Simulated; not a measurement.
# Magnetic state of EuCo2P2 from several starts

A self-consistent run ends on one state, which hangs on the start. Several orders of EuCo2P2 are therefore started and their energies compared.

Program: an electronic-structure code. Level of theory: PBE with U = 6 eV on Eu f; plane-wave spin-polarised DFT, collinear, default PAW files, self-consistent single point. Results are calculated unless marked as measured.

**What experiment says.**

For EuCo2P2, tetragonal ThCr2Si2-type (single crystal, earlier work, 15 K), “EuCo2P2: A Model Molecular-Field Helical Heisenberg Antiferromagnet” (2015, arxiv:1512.02958) quotes earlier work: moment (ordered moment per Eu) 6.9 ± 0.1 μB [literature neutron value at 15 K, from another sample].

This is a report of a sequence of runs, with most program output left out.

In doubt: warnings of the run leave room for a lower electronic state (step 7), so energies may not be the lowest and differences between runs may mislead; couplings from runs with rigid moments are approximate, which bears on exchange couplings and what follows from them.

### 1. The starting structure

Symmetry: I4/mmm, No. 139, tetragonal system. The conventional cell has a = 3.782 Å, b = 3.782 Å, c = 10.870 Å, α = 90.00°, β = 90.00°, γ = 90.00°. Nearest to Eu lie 8 P at 3.12 Å and 8 Co at 3.31 Å. Co has 4 P at 2.19 Å and 4 Co at 2.67 Å and 4 Eu at 3.31 Å nearest. Nearest to P lie 4 Co at 2.19 Å and 4 Eu at 3.12 Å. Farther neighbours are not listed.

### 2. Run 1 (ferro +++)

The first start has every moment pointing the same way.

File input.yaml:

```yaml
crystal:
  lattice:
    - [-1.8907567861, 1.8907567861, 5.4349555715]
    - [1.8907567861, -1.8907567861, 5.4349555715]
    - [1.8907567861, 1.8907567861, -5.4349555715]
  atoms:
    - { symbol: Eu, position: [0.0, 0.0, 0.0], spin: 7.0 }
    - { symbol: Co, position: [0.75, 0.25, 0.5], spin: 2.0 }
    - { symbol: Co, position: [0.25, 0.75, 0.5], spin: 2.0 }
    - { symbol: P, position: [0.64789882, 0.64789882, 0.0] }
    - { symbol: P, position: [0.35210118, 0.35210118, 0.0] }
magnetization:
  spin_polarized: true
kpoints:
  mp_grid: { grid: [12, 12, 12] }
hamiltonian:
  xc: pbe
  hubbard: { sites: [{ species: Eu, l: f, u_eff: 6.0 }] }
scf:
  occupations: { method: fermi_dirac, width: 0.1 }
  lower_state_search: "off"
checkpoint:
  write: ground.run
  compress: false
  write_wavefunctions: false
  write_every: 100000
```

Started as:

```bash
> dft run input.yaml --threads 4 --pin off --max-ram 8192MiB --backend cpu --events-out ev --progress --plain --runs-dir out
```

The job ended after 31 s (4 threads of Arm Neoverse V1, shared host; peak memory 1.1 GiB).

Site moment by atom:

```csv
atom,site moment (μB)
Eu1,6.89
Co2,0.43
Co3,0.43
P4,-0.01
P5,-0.01
```

The run ends ferromagnetic, with moments up to 6.89 μB.

### 3. Run 2 (antiferro q=(0,1/2,0) +−+−−+)

Wavevectors q are in fractions of the reciprocal vectors of the first cell as typed.

Now an order with opposed moments, at the same cutoff and smearing.

This order needs a doubled cell of 10 atoms.

input.yaml, the sections that differ from step 2:

```yaml
crystal:
  lattice:
    - [-1.8907567861, 1.8907567861, 5.4349555715]
    - [3.7815135722, -3.7815135722, 10.869911143]
    - [1.8907567861, 1.8907567861, -5.4349555715]
  atoms:
    - { symbol: Eu, position: [0.0, 0.0, 0.0], spin: 7.0 }
    - { symbol: Eu, position: [0.0, 0.5, 0.0], spin: -7.0 }
    - { symbol: Co, position: [0.75, 0.125, 0.5], spin: 2.0 }
    - { symbol: Co, position: [0.75, 0.625, 0.5], spin: -2.0 }
    - { symbol: Co, position: [0.25, 0.375, 0.5], spin: -2.0 }
    - { symbol: Co, position: [0.25, 0.875, 0.5], spin: 2.0 }
    - { symbol: P, position: [0.64789882, 0.32394941, 0.0] }
    - { symbol: P, position: [0.64789882, 0.82394941, 0.0] }
    - { symbol: P, position: [0.35210118, 0.17605059, 0.0] }
    - { symbol: P, position: [0.35210118, 0.67605059, 0.0] }
kpoints:
  mp_grid: { grid: [12, 6, 12] }
# magnetization, hamiltonian, scf, checkpoint: as in step 2
```

The job ended after 2.4 min (4 threads; peak memory 4.4 GiB; 9.4 min of CPU time).

Site moment by atom:

```csv
atom,site moment (μB)
Eu1,6.87
Eu2,-6.87
Co3,-0.01
Co4,0.01
Co5,0.01
Co6,-0.01
P7,0.00
P8,0.00
P9,0.00
P10,0.00
```

The run ends antiferromagnetic, with moments up to 6.87 μB; some typed moments fell under 0.15 μB, 6.90 meV an atom above the first run in free energy.

### 4. Order 3, typed as antiferro q=(1/2,1/2,1/2) +−+−+−

A self-consistent run from these starting moments shows which magnetic state they lead to.

The cell is doubled to 10 atoms to hold this order.

This run holds the same structure in another cell (a 6.057 → 12.114 Å, b 12.114 → 10.870 Å, c 6.057 → 3.782 Å, α 143.6 → 90.0°, β 143.6 → 71.8°, γ 52.4 → 26.2°).

input.yaml, the sections that differ from step 3:

```yaml
crystal:
  lattice:
    - [-3.7815135722, 3.7815135722, 10.869911143]
    - [0.0, 0.0, 10.869911143]
    - [0.0, 3.7815135722, 0.0]
  atoms:
    - { symbol: Eu, position: [0.0, 0.0, 0.0], spin: 7.0 }
    - { symbol: Eu, position: [0.5, 0.0, 0.0], spin: -7.0 }
    - { symbol: Co, position: [0.0, 0.25, 0.5], spin: 2.0 }
    - { symbol: Co, position: [0.5, 0.25, 0.5], spin: -2.0 }
    - { symbol: Co, position: [0.5, 0.75, 0.5], spin: 2.0 }
    - { symbol: Co, position: [0.0, 0.75, 0.5], spin: -2.0 }
    - { symbol: P, position: [0.0, 0.64789882, 0.0] }
    - { symbol: P, position: [0.5, 0.64789882, 0.0] }
    - { symbol: P, position: [0.0, 0.35210118, 0.0] }
    - { symbol: P, position: [0.5, 0.35210118, 0.0] }
kpoints:
  mp_grid: { grid: [6, 12, 12] }
# magnetization, hamiltonian, scf, checkpoint: as in step 3
```

Wall time 3.6 min (4 threads); peak memory 2.4 GiB; 14 min of CPU time.

Site moment by atom:

```csv
atom,site moment (μB)
Eu1,6.88
Eu2,-6.88
Co3,0.39
Co4,-0.39
Co5,0.39
Co6,-0.39
P7,0.02
P8,-0.02
P9,0.02
P10,-0.02
```

The run ends antiferromagnetic, with moments up to 6.88 μB, 1.33 meV an atom above the first run in free energy.

### 5. Run 4 (antiferro q=(0,0,1/2) +−+−−+)

This order needs a doubled cell of 10 atoms.

This run holds the same structure in another cell (a 12.114 → 6.057 Å, b 10.870 → 6.057 Å, c 3.782 → 12.114 Å, α 90.0 → 143.6°, β 71.8 → 143.6°, γ 26.2 → 52.4°).

input.yaml, the sections that differ from step 4:

```yaml
crystal:
  lattice:
    - [-1.8907567861, 1.8907567861, 5.4349555715]
    - [1.8907567861, -1.8907567861, 5.4349555715]
    - [3.7815135722, 3.7815135722, -10.869911143]
  atoms:
    - { symbol: Eu, position: [0.0, 0.0, 0.0], spin: 7.0 }
    - { symbol: Eu, position: [0.0, 0.0, 0.5], spin: -7.0 }
    - { symbol: Co, position: [0.75, 0.25, 0.25], spin: 2.0 }
    - { symbol: Co, position: [0.75, 0.25, 0.75], spin: -2.0 }
    - { symbol: Co, position: [0.25, 0.75, 0.25], spin: -2.0 }
    - { symbol: Co, position: [0.25, 0.75, 0.75], spin: 2.0 }
    - { symbol: P, position: [0.64789882, 0.64789882, 0.0] }
    - { symbol: P, position: [0.64789882, 0.64789882, 0.5] }
    - { symbol: P, position: [0.35210118, 0.35210118, 0.0] }
    - { symbol: P, position: [0.35210118, 0.35210118, 0.5] }
kpoints:
  mp_grid: { grid: [12, 12, 6] }
# magnetization, hamiltonian, scf, checkpoint: as in step 4
```

Wall time 2.6 min (4 threads); peak memory 4.7 GiB.

The run ends antiferromagnetic, with moments up to 6.86 μB, 6.96 meV an atom above the first run in free energy.

### 6. Order 5, typed as antiferro q=(0,1/2,0) +−+−+−

The cell is doubled to 10 atoms to hold this order.

input.yaml, the sections that differ from step 5:

```yaml
crystal:
  lattice:
    - [-1.8907567861, 1.8907567861, 5.4349555715]
    - [3.7815135722, -3.7815135722, 10.869911143]
    - [1.8907567861, 1.8907567861, -5.4349555715]
  atoms:
    - { symbol: Eu, position: [0.0, 0.0, 0.0], spin: 7.0 }
    - { symbol: Eu, position: [0.0, 0.5, 0.0], spin: -7.0 }
    - { symbol: Co, position: [0.75, 0.125, 0.5], spin: 2.0 }
    - { symbol: Co, position: [0.75, 0.625, 0.5], spin: -2.0 }
    - { symbol: Co, position: [0.25, 0.375, 0.5], spin: 2.0 }
    - { symbol: Co, position: [0.25, 0.875, 0.5], spin: -2.0 }
    - { symbol: P, position: [0.64789882, 0.32394941, 0.0] }
    - { symbol: P, position: [0.64789882, 0.82394941, 0.0] }
    - { symbol: P, position: [0.35210118, 0.17605059, 0.0] }
    - { symbol: P, position: [0.35210118, 0.67605059, 0.0] }
kpoints:
  mp_grid: { grid: [12, 6, 12] }
# magnetization, hamiltonian, scf, checkpoint: as in step 5
```

Elapsed: 3.7 min, on 4 threads; peak memory 4.3 GiB; 15 min of CPU time.

The run ends antiferromagnetic, with moments up to 6.87 μB; some typed moments fell under 0.15 μB, 6.90 meV an atom above the first run in free energy.

### 7. Start 6: antiferro q=(1/2,1/2,1/2) +−+−−+

This order needs a doubled cell of 10 atoms.

input.yaml, the sections that differ from step 6:

```yaml
crystal:
  lattice:
    - [-3.7815135722, 3.7815135722, 10.869911143]
    - [0.0, 0.0, 10.869911143]
    - [0.0, 3.7815135722, 0.0]
  atoms:
    - { symbol: Eu, position: [0.0, 0.0, 0.0], spin: 7.0 }
    - { symbol: Eu, position: [0.5, 0.0, 0.0], spin: -7.0 }
    - { symbol: Co, position: [0.0, 0.25, 0.5], spin: 2.0 }
    - { symbol: Co, position: [0.5, 0.25, 0.5], spin: -2.0 }
    - { symbol: Co, position: [0.5, 0.75, 0.5], spin: -2.0 }
    - { symbol: Co, position: [0.0, 0.75, 0.5], spin: 2.0 }
    - { symbol: P, position: [0.0, 0.64789882, 0.0] }
    - { symbol: P, position: [0.5, 0.64789882, 0.0] }
    - { symbol: P, position: [0.0, 0.35210118, 0.0] }
    - { symbol: P, position: [0.5, 0.35210118, 0.0] }
kpoints:
  mp_grid: { grid: [6, 12, 12] }
# magnetization, hamiltonian, scf, checkpoint: as in step 6
```

Elapsed: 4.4 min, on 4 threads; peak memory 3.6 GiB.

The run ends antiferromagnetic, with moments up to 6.88 μB; some typed moments fell under 0.15 μB, 4.82 meV an atom above the first run in free energy.

### 8. Energies of the orders

Lowest of the starts tried; no proof of the ground state; «order kept» is no where a typed moment turned over or fell under 0.15 μB. Ranking, by row:

```csv
typed order,final state,order kept,energy over the lowest (meV an atom),energy (meV a magnetic atom),largest moment (μB),net moment (μB a cell),atoms
ferro +++,ferromagnetic,yes,0,0,6.892,7.973,5
"antiferro q=(1/2,1/2,1/2) +-+-+-",antiferromagnetic,yes,1.332,2.219,6.879,0,10
"antiferro q=(1/2,1/2,1/2) +-+--+",antiferromagnetic,no,4.818,8.03,6.881,0,10
"antiferro q=(0,1/2,0) +-+--+",antiferromagnetic,no,6.901,11.5,6.871,0,10
"antiferro q=(0,1/2,0) +-+-+-",antiferromagnetic,no,6.901,11.5,6.871,0,10
"antiferro q=(0,0,1/2) +-+--+",antiferromagnetic,yes,6.958,11.6,6.865,0,10
```

### 9. Check by the couplings

Couplings from a run on the lowest state (rigid moments), the nearest shells, then any above a tenth of the largest J:

```csv
pair,distance (Å),mean J (meV),range within the shell (meV)
Eu–Eu,3.78,2.12,0
Eu–Eu,5.35,0.319,0
Eu–Eu,6.06,0.0587,0
Eu–Eu,7.56,0.0266,0
Eu–Eu,8.08,-0.0454,0
Eu–Eu,8.46,-0.074,0
Eu–Eu,9.69,-0.0247,0
Eu–Eu,10.70,0.0031,0
```

With E = −Σ J e·e over ordered pairs, summed pair by pair out to 11.51 Å, the orders cost (meV a magnetic atom):

```csv
typed order,self-consistent,from the couplings
ferro +++,0.0,0.0
"antiferro q=(1/2,1/2,1/2) +-+-+-",2.2,-0.2
"antiferro q=(0,0,1/2) +-+--+",11.6,5.0
```

### 10. Results

| Property | Result |
| --- | --- |
| lowest state found | ferromagnetic (typed ferro +++) |
| largest site moment in that state | 6.89 μB |
| net moment a cell in that state | 7.97 μB |
| next state | antiferromagnetic, 2.22 meV a magnetic atom higher |

What this shows: Of the runs that finished, the ferromagnetic state from the start «ferro +++» lies lowest, with moments up to 6.89 μB, 2.2 meV a magnetic atom below the next, an antiferromagnetic state. 3 of 6 starts lost or turned typed moments, so their energies belong to the state reached, not the one typed. A coupling run on the lowest state with moments reads a negative rotation (-0.87 meV a cell at q = (0.33, 0.33, -0.33) of its cell, a point of a coarse mesh), so another order, collinear or not, may lie lower; for orders in the ranking the self-consistent energies outweigh this reading. The couplings rank the orders otherwise than the self-consistent runs; why was not tested. These are free energies at a smearing of 0.1 eV; extrapolated to zero width the step to the next state is 3.12 meV a magnetic atom.

Caveats: Only free energies at a smearing of 0.1 eV are compared; with states at the Fermi level the differences shift at zero width. Only 5 distinct end states were reached, which is no proof of the ground state: further patterns and wavevectors are not in the ranking. Computed site moments are spin alone, inside a sphere; measured ones hold the orbital part as well. The cell is a computed entry of a database, at its computed volume; whether it is the phase that this substance takes at low temperature was not checked, so the results belong to this structure alone. The program's own search for lower states was off in the run that this rests on. The 4f shell is half filled, so it carries no orbital moment to first order.

Comparison with the measured values:

| quantity | measured | PBE with U = 6 eV on Eu f |
| --- | --- | --- |
| moment (Eu) (μB) | 6.9 | 6.89 (-0.1 %) |

Measured values from arxiv:1512.02958 (2015).

**Verdict.** The moment is off by -0.1 %. No cell relaxation is part of this session.

[Logs and program files are shortened in this print: banners, set-up blocks, solver, clock and traceback lines can be left out without a mark of their own.]

[Logs are printed without paths, hosts, clocks, repeated set-up lines and the standing remarks that a program may print on its own settings, such as how far it seeks lower states.]

[Hosts, paths, dates, database ids (printed as entryN), source tags and the programs' standing remarks are cut or masked in the printed files.]

[Where a cell is said to come from a database of computed structures, the database is the Materials Project.]
